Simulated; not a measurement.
# Monolayer BiBrO: surface electronic structure, part 4 of 4

Aim: the bands that angle-resolved photoemission would see on monolayer BiBrO, and the vacuum level.

DFT, r2SCAN, plane-wave PAW, default files, scalar-relativistic (the session's first sound run).

So far. Step 6 (Maps in the surface zone): In the map at -0.30 eV the intensity peaks 0.75 Å⁻¹ from the map's centre (the map runs past the first zone), and 72 % of the points pass 30 % of that peak; the grid step of 0.12 Å⁻¹ is coarse against sharp contours. Step 7 (Spin texture): The spin that the program lists for each member of a degenerate pair is arbitrary, and the pair's sum vanishes, so no texture is drawn.

## 8. Other settings: scf.lower_state_search = "light" and basis.xc_grid = 3

This step: DFT, r2SCAN, plane-wave PAW, default files, scalar-relativistic; changed: scf.lower_state_search = "light", basis.xc_grid = 3.

Some settings are changed to see whether the read-outs move.

Contents of input.yaml:

```yaml
crystal:
  lattice:
    - [3.916, 0.0, 0.0]
    - [0.0, 3.916, 0.0]
    - [0.0, 0.0, 20.605438]
  atoms:
    - { symbol: Br, position: [0.5, 0.0, 0.6376816246] }
    - { symbol: Bi, position: [0.0, 0.5, 0.5605359807] }
    - { symbol: O, position: [0.5, 0.5, 0.5] }
    - { symbol: O, position: [0.0, 0.0, 0.5] }
    - { symbol: Bi, position: [0.5, 0.0, 0.4394640193] }
    - { symbol: Br, position: [0.0, 0.5, 0.3623183754] }
kpoints:
  mp_grid: { grid: [8, 8, 1] }
scf:
  occupations: { method: fermi_dirac, width: 0.02 }
  n_extra_bands: 9
  lower_state_search: light
hamiltonian:
  xc: r2scan
  pseudopotentials: { kind: paw }
output:
  forces: true
  write_potential: true
  volumetric_format: []
  dos:
    projected: true
    de: 0.05
    e_range: [-30, 12]
    method: { smearing: { sigma: 0.12, scheme: gaussian } }
basis:
  xc_grid: 3
```

On the command line:

```console
dft run input.yaml --threads 2 --pin off --max-ram 4096MiB --backend cpu --events-out ev --progress --plain --runs-dir out
```

Numbers of over 12 decimals in the logs are rounded to 6 here.

The program printed:

```text
[...]
Crystal: 6 atoms, lattice volume = 315.986 Å³
Basis set: ecut = 500 eV, 7979 PW (Γ), exchange–correlation on 90×90×480 points (27 copies of the dense FFT grid, shifted against one another)
Bands: 37, of which v1, the nominal top of the filled ones, is band 28 counted from 1 (27 counted from 0)
Symmetry: 16 space group operations
[...]
k-points: 15 of 64
[...]
SCF iter   1: F=—  HF=-31547.096507 eV  |F-HF|=—  |Δ(HF+E_count)|=         —  Δρ=4.05e-3  dr2=6.06e-2  dr2_τ=1.23e-1  ethr=1.77e-3  ⟨swp⟩=10.5  Hψ=3068  notcnv=0  defer=4
[...]
SCF iter   8: F=-31547.170369 eV  HF=-31547.170369 eV  |F-HF|=4.51e-9  |Δ(HF+E_count)|=   2.28e-8  Δρ=1.62e-6  dr2=4.45e-9  dr2_τ=3.35e-10  ethr=1.79e-10  ⟨swp⟩=19.8  Hψ=5492  notcnv=0
SCF 1 converged in 8 iterations: F = -31547.170369 eV  dr2 = 4.45e-9
[...]
SCF converged after 8 iterations
Free energy (F): -31547.170369 eV
[...]
Internal energy: -31547.170369 eV  (E = F + TS)
E sigma→0 (E₀):  -31547.170369 eV
Fermi energy:    -0.378001 eV
[...]
--- Forces (eV/Å), atoms counted from 1 ---
  atom   1  Br     0.00000000     0.00000000     0.03530217
  atom   2  Bi     0.00000000     0.00000000     0.01572471
  atom   3  O      0.00000000     0.00000000     0.00000000
  atom   4  O      0.00000000     0.00000000    -0.00000000
  atom   5  Bi     0.00000000     0.00000000    -0.01572471
  atom   6  Br    -0.00000000     0.00000000    -0.03530217
  max |Σ_I F_I| component: 2.78e-17 eV/Å
--- Band table (eV; the first three rows and the last of 15) ---
  k-point 0: bands = [... 24 lower, -2.5862, -2.4992, -2.3392, -2.3392, 1.0279, 1.5423, 3.6884, 3.6884, ... 5 higher]
  k-point 1: bands = [... 24 lower, -2.5357, -2.3034, -2.2146, -2.2034, 1.5714, 1.9726, 3.4601, 3.6624, ... 5 higher]
  k-point 2: bands = [... 24 lower, -2.3917, -2.2141, -2.0179, -1.9560, 2.6747, 2.8885, 3.1987, 3.6018, ... 5 higher]
  k-point 14: bands = [... 24 lower, -2.7649, -2.7649, -2.4624, -2.4624, 2.4349, 2.4349, 4.0031, 4.0031, ... 5 higher]
```

Elapsed: 11 s, on 2 threads of Arm Neoverse V2, shared host; peak memory 0.84 GiB; 21 s of CPU time.

Numbers from this step:

| Item | Value |
| --- | --- |
| free energy | -31547.1704 eV |
| Fermi energy | -0.3780 eV |
| gap on the k-mesh | 2.846 eV |
| ionisation potential, upper face | 7.586 eV |
| upper vacuum level less the lowest empty level (Kohn–Sham affinity) | 4.740 eV |
| ionisation potential, lower face | 7.586 eV |

The DOS has structure finer than the step of the table below, so its rows give means over 1 eV, whole bins alone (the curve runs from -24.7 to 7.96 eV). Peaks (eV: height): total -22.6: 67.0, -13.3: 9.33, -0.7: 12.3; Br 4p -2.0: 1.62, -0.7: 10.1; O 2p -4.6: 2.78, -3.0: 2.25, -2.1: 2.49, -1.0: 2.89; Bi 6s -9.6: 3.57, -8.8: 1.04, -8.1: 0.928, -0.1: 1.04; Bi 6p 4.4: 2.42, 5.0: 3.71, 5.5: 4.82, 6.5: 3.38.

Table of DOS by E, zero at the valence-band maximum; means over each step; 7 of 8 lines; values in states/eV/cell:

```tsv
E (eV)	total	Br 4p	O 2p	Bi 6s	Bi 6p	O 2s	Br 4s
-24	0	0	0	0	0	0	0
-23	16.6	0.00338	0.0305	0.00389	0.0183	0.167	0.00185
-22	3.39	7.1e-4	0.00588	1.4e-4	6.4e-4	0.00136	3.1e-4
-21	0	0	0	0	0	0	0
-20	0.0500	1.6e-4	5.7e-5	0.00809	0.00591	0.0351	2.2e-4
-19	1.11	0.00272	0.00549	0.121	0.152	0.787	0.00182
-18	2.15	0.00131	0.00817	0.0580	0.249	1.72	1.5e-4
-17	0.693	6.5e-5	0.00105	0.00196	0.0271	0.622	0
-16	0	0	0	0	0	0	0
-15	0	0	0	0	0	0	0
-14	1.13	0.00348	0.00593	0.0433	0.0819	0.00526	0.984
-13	2.87	0.00578	0.00428	0.0232	0.140	0.0144	2.68
-12	0	0	0	0	0	0	0
-11	0	0	0	0	0	0	0
-10	2.15	0.0447	0.420	1.59	0.00409	0.0322	0.0555
-9	1.17	0.0407	0.173	0.854	0.00453	0.0786	0.0148
-8	0.545	0.0236	0.0373	0.395	0.00499	0.0620	0.0206
-7	0.139	0.00633	0.00244	0.101	0.00181	0.0180	0.00866
-6	0	0	0	0	0	0	0
-5	1.86	0.147	1.14	0.0100	0.505	0.00605	0.0345
-4	2.20	0.234	1.34	0.0119	0.554	0.0244	0.0128
-3	3.84	0.740	2.05	0.0811	0.867	0.0359	0.0231
-2	3.41	0.788	1.97	0.0685	0.512	0.0240	0.00848
-1	8.81	6.18	2.13	0.142	0.244	0.0133	0.00948
0	3.88	2.73	0.714	0.352	0.0449	0.00275	0.00135
1	0	0	0	0	0	0	0
2	0	0	0	0	1.5e-5	0	0
3	0.165	0.00470	0.00775	0.00135	0.125	0.0167	0.00505
4	1.90	0.201	0.105	0.0112	1.30	0.169	0.0254
5	3.49	0.265	0.437	0.0421	2.39	0.0982	0.0604
6	4.42	0.328	0.725	0.0517	2.96	0.0316	0.0305
7	2.07	0.171	0.383	0.00845	1.28	0.00430	0.0113
```

Simulated valence spectra by photon energy, shown to 13 eV, since a deeper line would dwarf them at some energies; the 100 % can be that line's tail at the edge; this run's widths, added to any smearing of the DOS itself: Gaussian 0.1 eV, Lorentzian 0.1 eV plus 0.08 an eV of depth. Table of intensity by binding energy, zero at the valence-band maximum; values in % of the maximum within 13 eV:

```tsv
binding energy (eV)	21.2 eV	60 eV	1486.7 eV	5950 eV	8047.8 eV
-1.0	1.39	3.40	1.89	2.45	2.60
-0.5	3.02	5.27	3.48	4.23	4.49
0.0	39.0	45.0	38.7	46.0	50.1
0.5	80.8	62.6	82.4	84.2	85.2
1.0	75.1	97.3	66.6	67.6	68.3
1.5	35.8	73.4	26.2	28.9	30.3
2.0	30.5	76.9	19.2	25.4	28.4
2.5	27.8	71.8	17.4	24.4	27.7
3.0	27.8	74.5	17.4	27.0	31.5
3.5	17.7	52.9	10.3	16.6	19.4
4.0	16.1	51.2	8.93	14.8	17.4
4.5	18.9	60.9	10.2	17.9	21.3
5.0	11.2	37.8	6.79	12.2	14.5
5.5	3.02	11.9	3.11	5.47	6.37
6.0	1.46	7.22	2.59	4.64	5.40
6.5	1.02	6.04	2.74	5.16	6.11
7.0	0.986	6.04	3.62	7.45	9.15
7.5	1.30	7.00	5.48	12.2	15.5
8.0	1.67	8.31	6.79	15.7	20.2
8.5	2.14	9.95	7.93	19.0	24.6
9.0	3.10	13.0	10.3	25.8	33.8
9.5	4.74	17.9	14.1	37.4	49.5
10.0	4.00	16.5	12.3	32.2	42.4
10.5	1.64	10.5	7.38	17.0	21.5
11.0	0.771	8.79	6.24	12.8	15.5
11.5	-	8.83	6.91	13.5	16.0
12.0	-	9.77	9.21	17.9	21.2
12.5	-	11.9	15.0	30.0	35.8
```

Maxima picked by a test of local sharpness, so broad peaks and shoulders can be missing; peaks within 0.45 eV of a curve's cut are left out. Valence peaks, by row:

```tsv
photon energy (eV)	binding energy (eV)	height (% of the maximum within 13 eV)	main shell	its share (%)
21.2	9.66	5.045	O 2p	54.21
21.2	4.56	19.09	O 2p	68.79
21.2	2.86	28.53	O 2p	56.5
21.2	2.06	31.08	O 2p	54.29
21.2	0.7101	100	Br 4p	84.94
60	22.61	843.3	Bi 5d	99.76
60	13.46	19.58	Bi 5d	49.6
60	9.71	18.94	O 2p	60.77
60	4.56	61.72	O 2p	89.25
60	2.86	75.55	O 2p	89.47
60	2.11	78.78	O 2p	90.38
60	1.11	100	O 2p	84.01
60	0.1601	66.05	O 2p	77.75
1487	22.61	343.1	Bi 5d	99.57
1487	13.41	37.03	Br 4s	84.86
1487	9.66	14.78	Bi 6s	65
1487	4.56	10.29	Bi 6p	32.73
1487	2.91	17.82	Br 4p	52.6
1487	2.01	19.61	Br 4p	64.86
1487	0.6601	100	Br 4p	94.83
5950	22.61	517.4	Bi 5d	99.71
5950	13.41	76.38	Br 4s	87.48
5950	9.66	39.49	Bi 6s	80.73
5950	4.56	18.2	Bi 6p	57.32
5950	2.96	27.34	Bi 6p	46.66
5950	2.06	26.18	Br 4p	45.21
5950	0.6601	100	Br 4p	89.59
5950	0.2101	73.21	Br 4p	73.18
8048	22.61	523	Bi 5d	99.68
8048	13.41	92.34	Br 4s	88.48
8048	9.66	52.31	Bi 6s	83.95
8048	4.61	21.7	Bi 6p	61.5
8048	2.96	31.81	Bi 6p	51.45
8048	2.06	29.38	Bi 6p	40.15
8048	0.6601	100	Br 4p	86.85
8048	0.1601	78.76	Br 4p	63.85
```

Spectra as before, but with a recipe of its own (widths, and in some runs the light), which changes peak heights and what is resolved: Gaussian 0.1 eV, Lorentzian 0.1 eV plus 0.08 times the binding energy, unpolarised light, analyser at 60°, emission 0° from the normal, Fermi edge at 300 K; some photon energies differ too.

The two runs compared:

```tsv
quantity	this run	base run	difference
gap on the k-mesh (eV)	2.8458	2.8458	-7.1e-6
```

The ionisation potential, upper vacuum level less the lowest empty level (Kohn–Sham affinity) and gap on the k-mesh move by 0.00 eV at most against the base run, so this change doesn't matter for them.

## 9. What came out

```
ionisation potential          : 7.59 eV
electron affinity (Kohn–Sham) : 4.74 eV
```

The valence top of monolayer BiBrO lies 7.59 eV below the vacuum and the lowest empty level 4.74 eV without spin–orbit coupling (7.53 and 5.06 eV with it). The gap on the path is indirect, from a point between Γ and X to Γ; with spin–orbit coupling it is indirect, from a point between M and Γ to Γ, 2.46 eV. The scalar-relativistic gap is 0.29 eV wider than in the crystal as given, the usual direction, since the bands that disperse along the stacking narrow in few sheets; relaxation of the sheet may add to it. At 21.2 eV the valence spectrum has its highest listed peaks within 10.8 eV at 0.7 eV (Br 4p), 2.1 eV (O 2p), 2.9 eV (O 2p) and 4.6 eV (O 2p). At 1486.7 eV the valence spectrum has its highest listed peak within 13 eV at 0.7 eV (Br 4p), and the deeper Bi 5d line at 22.6 eV is higher still (without the spin–orbit splitting that a measurement shows). The shell named is the one with most of the intensity, cross sections included, not always the one with most states there. With spin-orbit coupling on, the ionisation potential moves from 7.59 to 7.53 eV. The in-plane lattice is the parent's, not this functional's own, and band edges are sensitive to such strain. Semilocal functionals put filled localised shells such as Bi 5d too near the top of the filled states. The affinity uses the Kohn–Sham gap, which is too small, so the true affinity is lower and the true ionisation potential usually higher.

[Logs are printed without paths, hosts, clocks, repeated set-up lines and the standing remarks that a program may print on its own settings, such as how far it seeks lower states.]

[Hosts, paths, dates, database ids (printed as entryN), source tags and the programs' standing remarks are cut or masked in the printed files.]

[Maps of the electrostatic potential energy from the program leave out the sawtooth potential of an applied field or a dipole correction, so their vacuum need not be flat; work functions include it.]
